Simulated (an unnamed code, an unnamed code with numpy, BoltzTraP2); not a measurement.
**AlP: gap and masses at several levels of theory**

Wanted: gap, extrema and masses of AlP under several levels of theory at one cell.

Main program and level: unnamed code; DFT LDA, scalar-relativistic, plane waves, PAW, in the first sound run; inputs show where later runs differ.

The database entry behind the starting cell differs from later determinations by our own check (0.1 to 0.3 % short, probably kX units), so it need not match the best structure at ambient conditions.

### 1. Starting point

Symmetry: F-43m, No. 216, cubic system. The conventional cell has a = 5.451 Å, b = 5.451 Å, c = 5.451 Å, α = 90.00°, β = 90.00°, γ = 90.00°. Nearest to Al lie 4 P at 2.36 Å. Nearest to P lie 4 Al at 2.36 Å. Farther neighbours are not listed.

### 2. The cell as tabulated

The cell keeps its given size, so that the results do not carry the functional's error in volume. Symmetry or small forces leave the ions in place.

Contents of input.yaml:

```yaml
crystal:
  lattice:
    - [0.0, 2.7255, 2.7255]
    - [2.7255, 0.0, 2.7255]
    - [2.7255, 2.7255, 0.0]
  atoms:
    - { symbol: Al, position: [0.0, 0.0, 0.0] }
    - { symbol: P, position: [0.75, 0.75, 0.75] }
kpoints:
  mp_grid: { grid: [8, 8, 8] }
hamiltonian:
  xc: lda
scf:
  occupations: { method: gaussian, width: 0.02 }
output:
  forces: true
  stress: true
  eigenvalues: true
  populations: true
  write_density: true
  write_potential: true
  elf: true
  volumetric_format: npy
```

On the command line:

```bash
$ dft run input.yaml --threads 2 --pin off --max-ram 5120MiB --backend cpu --events-out ev --progress --plain --runs-dir out
```

Numbers of over 12 decimals in the logs are rounded to 6 here.

Log:

```text
Engine: dft, aarch64-unknown-linux-gnu
Pseudopotentials: kind: paw
Pseudopotential: Al, paw, valence charge 3, recommended cutoff 420 eV (normal), Al.paw
Pseudopotential: P, paw, valence charge 5, recommended cutoff 420 eV (normal), P.paw
Functional definition: SPW92
  exchange = slater_x
  correlation = pw_c
Crystal: 2 atoms, lattice volume = 40.492 Å³
Basis set: ecut = 420 eV, 749 PW (Γ)
[...]
k-point 1: bands = ["-6.4492", "3.6645", "4.7633", "4.7633", "8.4977", "9.6796", "9.6796", "9.9022"]
  k-point 2: bands = ["-5.9585", "1.6955", "4.4666", "4.4666", "8.1132", "9.9826", "9.9826", "11.7205"]
  k-point 28: bands = ["-4.1923", "-0.0563", "1.6863", "2.0492", "9.1313", "10.7762", "10.9241", "11.1825"]
--- Löwdin populations: 2 sites ---
  site symbol       q [e]
     0     Al      2.6259
     1      P      5.3160
  spilling = 0.007269 (of n_electrons = 8.000000)
[key lines of the parts left out:]
SCF converged after 6 iterations
Free energy (F): -1240.040365 eV
Fermi energy:    5.632187 eV
P = ⅓ Tr σ = -0.8308 GPa (-8.308 kbar)
```

Run time: 0.97 s. Hardware: 2 threads of Arm Neoverse V1, shared host; peak memory 0.27 GiB.

Numbers from this step:

```yaml
free_energy: -1240.0404 eV
pressure: -0.8308 GPa
energy_per_atom: -620.0202 eV
volume_per_atom: 20.25 Å³
vbm_k: 0, 0, 0
cbm_k: 0, -0.5, -0.5
gap_on_the_ground_state_mesh: 1.437 eV
direct_gap_on_the_ground_state_mesh: 3.148 eV
```

At this level the gap is 1.44 eV on the k-mesh of the self-consistent run, which can miss the band edges.

### 3. Effective masses

Central differences along 13 directions give the curvature at each extremum. Two step lengths are used, which the caption names.

input.yaml, the sections that differ from step 2:

```yaml
scf:
  occupations: { method: gaussian, width: 0.01 }
  n_extra_bands: 8
output:
  eigenvalues: true
  eigenstates:
    kpoints:
      - [0.0, -0.5, -0.5]
      - [0.0, -0.496529786, -0.496529786]
      - [0.003470214, -0.5, -0.496529786]
      - [0.003470214, -0.496529786, -0.5]
      - [0.002453812, -0.497546188, -0.495092376]
      - [-0.002453812, -0.497546188, -0.5]
      - [0.002453812, -0.495092376, -0.497546188]
      - [-0.002453812, -0.5, -0.497546188]
      [... 98 more points cut here ...]
checkpoint:
  read: start.run
  write: ck
  compress: false
  write_wavefunctions: false
  write_every: 100000
# crystal, kpoints, hamiltonian: as in step 2
```

Log:

```text
[...]
Crystal: 2 atoms, lattice volume = 40.492 Å³
Basis set: ecut = 420 eV, 749 PW (Γ)
Bands: 12, of which v1, the nominal top of the filled ones, is band 4 counted from 1 (3 counted from 0)
Symmetry: 24 space group operations
[...]
k-points: 29 of 512 (time reversal used)
[...]
E sigma→0 (E₀):  -1240.040365 eV
Fermi energy:    5.632182 eV
[...]
--- Band table (eV; the first three rows and the last of 29) ---
  k-point 0: bands = [-6.6233, 4.9135, 4.9135, 4.9135, 8.0616, 9.3956, 9.3956, 9.3956, ... 4 higher]
  k-point 1: bands = [-6.4492, 3.6645, 4.7633, 4.7633, 8.4977, 9.6795, 9.6795, 9.9022, ... 4 higher]
  k-point 2: bands = [-5.9585, 1.6955, 4.4666, 4.4666, 8.1132, 9.9826, 9.9826, 11.7205, ... 4 higher]
  k-point 28: bands = [-4.1923, -0.0563, 1.6863, 2.0492, 9.1313, 10.7762, 10.9241, 11.1825, ... 4 higher]
[key lines of the parts left out:]
SCF converged after 2 iterations
Free energy (F): -1240.040365 eV
```

Elapsed: 2.5 s, on 2 threads; peak memory 0.26 GiB; 4.7 s of CPU time.

This step gave:

* gap: 1.438 eV
* least direct gap at the extrema: 3.148 eV

Principal masses from central differences at 0.008 and 0.03 1/Å; none where several bands meet, where no mass tensor could be fitted or where the gap at the point is too small for a parabola. Band extrema:

| band | point | k1 | k2 | k3 | valleys in the zone | degeneracy | E - E_VBM (eV) | direct gap there (eV) | m1 (m_e) | m2 (m_e) | m3 (m_e) | DOS mass of one valley (m_e) | conductivity mass (m_e) | non-parabolicity (1/eV) |
| --- | --- | --- | --- | --- | --- | --- | --- | --- | --- | --- | --- | --- | --- | --- |
| conduction | X | 0 | -0.5 | -0.5 | 3 | 1 | 1.438 | 3.562 | 0.243 | 0.243 | 0.78 | 0.358 | 0.315 | - |
| valence | Γ | 0 | 0 | 0 | 1 | 3 | 0 | 3.148 | - | - | - | - | - | - |

The refined gap is 1.438 eV, within a few meV of the value on the ground-state mesh. The valence top is threefold here, which spin–orbit coupling would split.

### 4. Ground state, PBE

The same cell under PBE, with the cutoff that its files recommend.

This step: DFT PBE, scalar-relativistic, plane waves, norm-conserving pseudopotentials (unnamed code).

input.yaml, the sections that differ from step 3:

```yaml
hamiltonian:
  xc: pbe
  pseudopotentials: { kind: nc }
scf:
  occupations: { method: gaussian, width: 0.01 }
output:
  forces: true
  stress: true
  eigenvalues: true
  populations: true
# crystal, kpoints: as in step 3
# checkpoint: removed
```

Log:

```text
[...]
Crystal: 2 atoms, lattice volume = 40.492 Å³
Basis set: ecut = 598.650497 eV, 1363 PW (Γ), exchange–correlation on 64×64×64 points (8 copies of the dense FFT grid, shifted against one another)
Bands: 8, of which v1, the nominal top of the filled ones, is band 4 counted from 1 (3 counted from 0)
[... 1 set-up line as in the run before ...]
[...]
--- Stress (GPa, compression-positive) ---
        2.651026       0.000000      -0.000000
       -0.000000       2.651026       0.000000
       -0.000000       0.000000       2.651026
  P = ⅓ Tr σ = 2.6510 GPa (26.510 kbar)
--- Band table (eV; the first three rows and the last of 29) ---
[...]
--- Löwdin populations: 2 sites ---
  site symbol       q [e]
     0     Al      2.6097
     1      P      5.3305
  spilling = 0.007471 (of n_electrons = 8.000000)
[key lines of the parts left out:]
SCF converged after 6 iterations
Free energy (F): -356.972812 eV
Fermi energy:    5.860492 eV
```

Wall time 1.4 s (2 threads); peak memory 0.28 GiB; 2.6 s of CPU time.

This step gave:

```yaml
free_energy: -356.9728 eV
pressure: 2.651 GPa
energy_per_atom: -178.4864 eV
gap_on_the_ground_state_mesh: 1.570 eV
direct_gap_on_the_ground_state_mesh: 3.326 eV
```

At this level the gap is 1.57 eV on the k-mesh of the self-consistent run, which can miss the band edges.

### 5. Effective masses, PBE

Against step 3, at the same geometry, the functional, the potentials and the cutoff change.

input.yaml, the sections that differ from step 4:

```yaml
scf:
  occupations: { method: gaussian, width: 0.01 }
  n_extra_bands: 8
output:
  eigenvalues: true
  eigenstates:
    kpoints:
      - [0.0, -0.5, -0.5]
      - [0.0, -0.496529786, -0.496529786]
      - [0.003470214, -0.5, -0.496529786]
      - [0.003470214, -0.496529786, -0.5]
      - [0.002453812, -0.497546188, -0.495092376]
      - [-0.002453812, -0.497546188, -0.5]
      - [0.002453812, -0.495092376, -0.497546188]
      - [-0.002453812, -0.5, -0.497546188]
      [... 98 more points cut here ...]
checkpoint:
  read: start.run
  write: ck
  compress: false
  write_wavefunctions: false
  write_every: 100000
# crystal, kpoints, hamiltonian: as in step 4
```

Total energies of two functionals don't compare. Total energies from different potential files don't compare.

Log:

```text
Warning: checkpoint.read: basis.xc_grid differs: saved 2, current 1 (points along each axis for each point of the dense box; where the key is left out runs that use forces, runs that use the stress, dielectric runs by a finite field, finite-displacement phonons, runs of phonons.displacement_patterns under a GGA or a meta-GGA, phonons by method: dfpt, dielectric runs by the response, runs on support functions, runs on [...]
[...]
E sigma→0 (E₀):  -356.972811 eV
Fermi energy:    5.860536 eV
[...]
--- Band table (eV; the first three rows and the last of 29) ---
  k-point 0: bands = [-6.4605, 5.0753, 5.0753, 5.0753, 8.4014, 9.6431, 9.6431, 9.6431, ... 4 higher]
  k-point 1: bands = [-6.2872, 3.8496, 4.9265, 4.9265, 8.8051, 9.9272, 9.9272, 10.1817, ... 4 higher]
  k-point 2: bands = [-5.7992, 1.8921, 4.6312, 4.6312, 8.4156, 10.2314, 10.2314, 12.0311, ... 4 higher]
  k-point 28: bands = [-4.0526, 0.1434, 1.8879, 2.2482, 9.4001, 11.0327, 11.2247, 11.4674, ... 4 higher]
[key lines of the parts left out:]
SCF converged after 2 iterations
Free energy (F): -356.972811 eV
```

Wall time 4.2 s (2 threads); peak memory 0.28 GiB; 8.2 s of CPU time.

This step gave:

| Quantity | Value |
| --- | --- |
| gap | 1.571 eV |
| least direct gap at the extrema | 3.326 eV |

Principal masses from central differences at 0.008 and 0.03 1/Å; none where several bands meet, where no mass tensor could be fitted or where the gap at the point is too small for a parabola. Band extrema:

| band | point | k1 | k2 | k3 | valleys in the zone | degeneracy | E - E_VBM (eV) | direct gap there (eV) | m1 (m_e) | m2 (m_e) | m3 (m_e) | DOS mass of one valley (m_e) | conductivity mass (m_e) | non-parabolicity (1/eV) |
| --- | --- | --- | --- | --- | --- | --- | --- | --- | --- | --- | --- | --- | --- | --- |
| conduction | X | 0 | -0.5 | -0.5 | 3 | 1 | 1.571 | 3.682 | 0.248 | 0.248 | 0.784 | 0.364 | 0.321 | - |
| valence | Γ | 0 | 0 | 0 | 1 | 3 | 0 | 3.326 | - | - | - | - | - | - |

The gap goes from 1.44 eV at the first level to 1.57 eV.

### 6. The levels side by side

This step: a comparison of the levels above (unnamed code with numpy post-processing).

Conductivity masses. Electrons: from the curvature at the edge. Holes: thermal values at 300 K, over all valleys and branches. CPU times add up the ground-state, band and mass runs of each level on shared hosts; where the first level's ground state is a relaxation, they do not compare like with like.

| level | gap (eV) | VBM | CBM | electron conductivity mass (mₑ) | hole conductivity mass (mₑ) | CPU (s) |
| --- | --- | --- | --- | --- | --- | --- |
| LDA, PAW | 1.438 | Γ | X | 0.315 | 0.533 | 16 |
| PBE, norm-conserving pseudopotentials | 1.571 | Γ | X | 0.321 | 0.545 | 28 |

### 7. Results

| Item | Value |
| --- | --- |
| LDA, PAW | gap 1.44 eV, Γ to X, electron conductivity mass 0.315 mₑ |
| PBE, norm-conserving pseudopotentials | gap 1.57 eV, Γ to X, electron conductivity mass 0.321 mₑ |

What this shows: The electron mass moves less than the gap (0.32 to 0.32 mₑ), so the choice among these levels matters little for it. At the common cell the levels leave pressures from -0.8 to 2.7 GPa; each relaxed on its own would give another gap. Every level here is semilocal, and such functionals tend to give gaps that are too small, so their spread is no measure of the error. All levels share one cell, so the differences come from the level of theory, with the cutoffs and files that go with it.

[Launcher and loader lines and one remark on files are left out of these logs.]

[Logs are printed without paths, hosts, clocks, repeated set-up lines and the standing remarks that a program may print on its own settings, such as how far it seeks lower states.]

[Hosts, paths, dates, database ids (printed as entryN), source tags and the programs' standing remarks are cut or masked in the printed files.]
